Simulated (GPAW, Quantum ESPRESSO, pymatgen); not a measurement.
# RbAu: relaxed cells against the measured structure, part 2 of 2

The experiment: a structure determination of RbAu (Zeitschrift fuer Anorganische und Allgemeine Chemie 619 1095 1993; from the Crystallography Open Database) gives coordinates of symmetry Pm-3m and, in the standard setting, a = 4.0980 Å, at 293 K. Of 1 other database entry left by a screen for date, conditions and known doubts (one for each paper, copies merged, outliers from papers on other subjects dropped), 1 agrees within 0.3 % on the edges; its volume differs by +0.7 %. The calculations give a static lattice, without the thermal and zero-point expansion that the measured cell holds, so a cell somewhat smaller than measured can be the better one. How near does each level of theory come, and at what cost?

Plane-wave DFT relaxations.

So far, conv a (Å): step 2 (PBEsol, the base run (Quantum ESPRESSO, GBRV 1.5 ultrasoft)) 4.02; step 3 (LDA) 3.90; step 4 (vdW-DF-cx) 4.05.

### Step 6. rVV10

Level of this step: DFT, rVV10, plane waves, GBRV 1.5 ultrasoft potentials, scalar-relativistic, no spin, cell and ions relaxed at zero pressure, no thermal or zero-point expansion (Quantum ESPRESSO).

rVV10 joins a stiff exchange to a nonlocal correlation term; it runs on the PBE potentials.

Input file pw.in:

```
&control
  calculation = 'vc-relax'
  pseudo_dir = './'
  outdir = './tmp'
  disk_io = 'none'
  tstress = .true.
  tprnfor = .true.
  forc_conv_thr = 3.89e-04
  etot_conv_thr = 1.0e-4
  nstep = 60
/
&system
  ibrav = 0
  nat = 2
  ntyp = 2
  ecutwfc = 40
  ecutrho = 240
  occupations = 'smearing'
  smearing = 'fd'
  degauss = 0.00367
  input_dft = 'rvv10'
/
&electrons
  conv_thr = 1.0e-08
  mixing_beta = 0.4
  electron_maxstep = 120
/
&ions
/
&cell
  press_conv_thr = 0.15
/
ATOMIC_SPECIES
  Rb 85.468 rb_pbe_v1.uspp.F.UPF
  Au 196.967 au_pbe_v1.uspp.F.UPF
CELL_PARAMETERS angstrom
  4.09800000 0.00000000 0.00000000
  0.00000000 4.09800000 0.00000000
  0.00000000 0.00000000 4.09800000
ATOMIC_POSITIONS crystal
  Rb 0.50000000 0.50000000 0.50000000
  Au 0.00000000 0.00000000 0.00000000
K_POINTS automatic
  8 8 8 0 0 0
```

Command:

```bash
$ OMP_NUM_THREADS=1 mpirun -n 4 pw.x -nk 4 -in pw.in > pw.x.log
```

Log:

```text
[banner, memory and clock lines left out]
Program PWSCF v.7.5 starts

          URL

     IMPORTANT: XC functional enforced from input :
     Exchange-correlation= RVV10
                           (   1   4  13   4  26   0   0)
     Any further DFT definition will be discarded
     Please, verify this is what you really want

     Message from routine setup:
     using ibrav=0 with symmetry is DISCOURAGED, use correct ibrav instead

     G-vector sticks info
[...]
Computing stress (Cartesian axis) and pressure

     negative rho (up, down):  7.483E-02 0.000E+00
          total   stress  (Ry/bohr**3)                   (kbar)     P=        0.02
[...]
0.00000000   0.00000013   0.00000000            0.00        0.02        0.00
   0.00000000   0.00000000   0.00000013            0.00        0.00        0.02

     Message from routine punch:
     Nothing written, as per user request (disk_io='none')

     [... timings left out ...]
[key lines of the parts left out:]
!    total energy              =    -168.39182084 Ry
the Fermi energy is     6.2563 ev
convergence has been achieved in  14 iterations
```

It took 45 s on 4 MPI ranks of Intel Xeon 6975P-C (Granite Rapids), shared host; peak memory 0.53 GiB.

Conventional cell: a = 4.0735 Å (-0.60 %); volume 33.797 Å³ an atom.

rVV10: volume error -1.8 %, against -5.6 % for PBEsol; the edges move by 1.31 % at most.

### Step 7. rev-vdW-DF2

rev-vdW-DF2 pairs the second vdW-DF kernel with a softer exchange; it runs on the PBE potentials.

Edit pw.in of step 6 so:

```diff
@@ -20,3 +20,3 @@
   degauss = 0.00367
-  input_dft = 'rvv10'
+  input_dft = 'vdw-df2-b86r'
 /
```

Log:

```text
[banner, memory and clock lines left out]
Program PWSCF v.7.5 starts

          URL

     IMPORTANT: XC functional enforced from input :
     Exchange-correlation= VDW-DF2-B86R
                           (   1   4  26   0   2   0   0)
     Any further DFT definition will be discarded
     Please, verify this is what you really want

     Message from routine setup:
     using ibrav=0 with symmetry is DISCOURAGED, use correct ibrav instead

[...]
Message from routine punch:
     Nothing written, as per user request (disk_io='none')

     [... timings left out ...]
Note: The following floating-point exceptions are signalling: IEEE_UNDERFLOW_FLAG IEEE_DENORMAL
Note: The following floating-point exceptions are signalling: IEEE_UNDERFLOW_FLAG IEEE_DENORMAL
Note: The following floating-point exceptions are signalling: IEEE_UNDERFLOW_FLAG IEEE_DENORMAL
Note: The following floating-point exceptions are signalling: IEEE_UNDERFLOW_FLAG IEEE_DENORMAL
[key lines of the parts left out:]
!    total energy              =    -167.98320400 Ry
the Fermi energy is     6.1654 ev
convergence has been achieved in  18 iterations
```

Wall time 71 s (4 MPI ranks); peak memory 0.57 GiB; 4.7 min of CPU time.

Conventional cell: a = 4.0862 Å (-0.29 %); volume 34.115 Å³ an atom.

rev-vdW-DF2: volume error -0.9 %, against -5.6 % for PBEsol; the edges move by 1.63 % at most.

### Step 8. LDA (GPAW)

Another program, GPAW, with other potentials tests how much of the LDA result belongs to the implementation.

An ASE script drives it: GPAW 26.7.0, plane waves to 700 eV, k-mesh 8×8×8, Fermi–Dirac 0.05 eV, symmetry fixed, BFGS on atoms and cell to 0.01 eV/Å.

Command:

```bash
$ OMP_NUM_THREADS=1 mpirun -n 4 gpaw python run.py > run.log
```

Log:

```text
Step     Time          Energy          fmax
BFGS:    0 --:--:--       -5.632198        0.502453
BFGS:    1 --:--:--       -5.642044        0.473735
BFGS:    2 --:--:--       -5.692055        0.192930
BFGS:    3 --:--:--       -5.702808        0.041843
BFGS:    4 --:--:--       -5.702587        0.002748
converged: True
cell: [ 3.90316  3.90316  3.90316 90.      90.      90.     ]
pressure (GPa): -0.015
```

Conventional cell: a = 3.9032 Å (-4.75 %); volume 29.732 Å³ an atom.

LDA (GPAW): volume error -13.6 %, against -14.1 % for LDA; the edges move by 0.20 % at most; the session doesn't test why, and the cutoff of that run wasn't checked.

### Step 9. PBEsol-D3(BJ)

Semilocal functionals miss long-range dispersion, so an attractive term is added, which should shrink the cell.

Edit pw.in of step 7 so:

```diff
@@ -20,3 +20,5 @@
   degauss = 0.00367
-  input_dft = 'vdw-df2-b86r'
+  vdw_corr = 'dft-d3'
+  dftd3_version = 4
+  dftd3_threebody = .false.
 /
@@ -33,4 +35,4 @@
 ATOMIC_SPECIES
-  Rb 85.468 rb_pbe_v1.uspp.F.UPF
-  Au 196.967 au_pbe_v1.uspp.F.UPF
+  Rb 85.468 rb_pbesol_v1.uspp.F.UPF
+  Au 196.967 au_pbesol_v1.uspp.F.UPF
 CELL_PARAMETERS angstrom
```

Command:

```bash
$ OMP_NUM_THREADS=1 mpirun -n 4 pw.x -nk 4 -in pw.in > pw.x.log
```

Log:

```text
[banner, memory and clock lines left out]
Program PWSCF v.7.5 starts

          URL

     Message from routine setup:
     using ibrav=0 with symmetry is DISCOURAGED, use correct ibrav instead

     G-vector sticks info

     bravais-lattice index     =            0
     lattice parameter (alat)  =       7.7441  a.u.
     unit-cell volume          =     464.4217 (a.u.)^3
     number of atoms/cell      =            2
[...]
0.00000000   0.00000000   0.00000179            0.00        0.00        0.26

     Message from routine punch:
     Nothing written, as per user request (disk_io='none')

     [... timings left out ...]
Note: The following floating-point exceptions are signalling: IEEE_UNDERFLOW_FLAG
Note: The following floating-point exceptions are signalling: IEEE_UNDERFLOW_FLAG
Note: The following floating-point exceptions are signalling: IEEE_UNDERFLOW_FLAG
Note: The following floating-point exceptions are signalling: IEEE_UNDERFLOW_FLAG
[key lines of the parts left out:]
!    total energy              =    -167.93681338 Ry
the Fermi energy is     7.6069 ev
convergence has been achieved in  16 iterations
```

The job ended after 27 s (4 MPI ranks; peak memory 0.57 GiB; 1.8 min of CPU time).

Conventional cell: a = 3.8859 Å (-5.17 %); volume 29.340 Å³ an atom.

PBEsol-D3(BJ): volume error -14.7 %, against -5.6 % for PBEsol; the edges move by 3.35 % at most.

### Step 10. Side by side

```
          run  Δa (%)  ΔV (%)  wall time
       PBEsol   -1.89    -5.6       29 s
          LDA   -4.95   -14.1       30 s
    vdW-DF-cx   -1.24    -3.7       55 s
        rVV10   -0.60    -1.8       45 s
  rev-vdW-DF2   -0.29    -0.9       71 s
   LDA (GPAW)   -4.75   -13.6          –
PBEsol-D3(BJ)   -5.17   -14.7       27 s
```

Quantum ESPRESSO times are on 4 MPI ranks of Intel Xeon 6975P-C (Granite Rapids), shared host.

### Step 11. Outcome

| Quantity | Value |
| --- | --- |
| measured volume | 34.410 Å³ an atom |
| range over the levels shown, base settings | -14.7 to -0.9 % |
| a, rev-vdW-DF2 | 4.0862 Å (measured 4.0980 Å) |

Among the levels shown here at base settings, second runs of a level in another program or with other potentials apart, nearest the measured volume is rev-vdW-DF2 (-0.9 %) and furthest PBEsol-D3(BJ) (-14.7 %). Thermal and zero-point motion add to the measured volume, from a few tenths of a percent in stiff or open networks to a few percent in soft salts, soft metals and crystals of the lightest elements, and a static lattice lacks it, so the fair target lies somewhat below the measured value, by an amount that wasn't calculated. The other entries differ from the reference by up to 0.7 % in volume. The order among levels that lie close together is therefore not settled, and convergence was looked at for the base level at most. PBEsol adds 8.6 points of volume to LDA, and both lie below the measurement. Dispersion changes the volume by -9.2 points in PBEsol-D3(BJ). LDA (GPAW) lands +0.5 points from the LDA run in Quantum ESPRESSO; its own cutoff and mesh weren't tested. No run shown here has spin-orbit coupling, which can matter for elements this heavy. Among the Quantum ESPRESSO levels shown, wall times run from 27 s (PBEsol-D3(BJ)) to 71 s (rev-vdW-DF2); they depend on the number of relaxation steps and on a shared host as well as on the functional. The series held 8 more runs that this account leaves out, of which 2 used unsound settings on purpose. Their results may lie outside the ranges given here.

[Logs are printed without paths, hosts, clocks, repeated set-up lines and the standing remarks that a program may print on its own settings, such as how far it seeks lower states.]

[Hosts, paths, dates, database ids (printed as entryN), source tags and the programs' standing remarks are cut or masked in the printed files.]

[Quantum ESPRESSO's closing line is left out.]
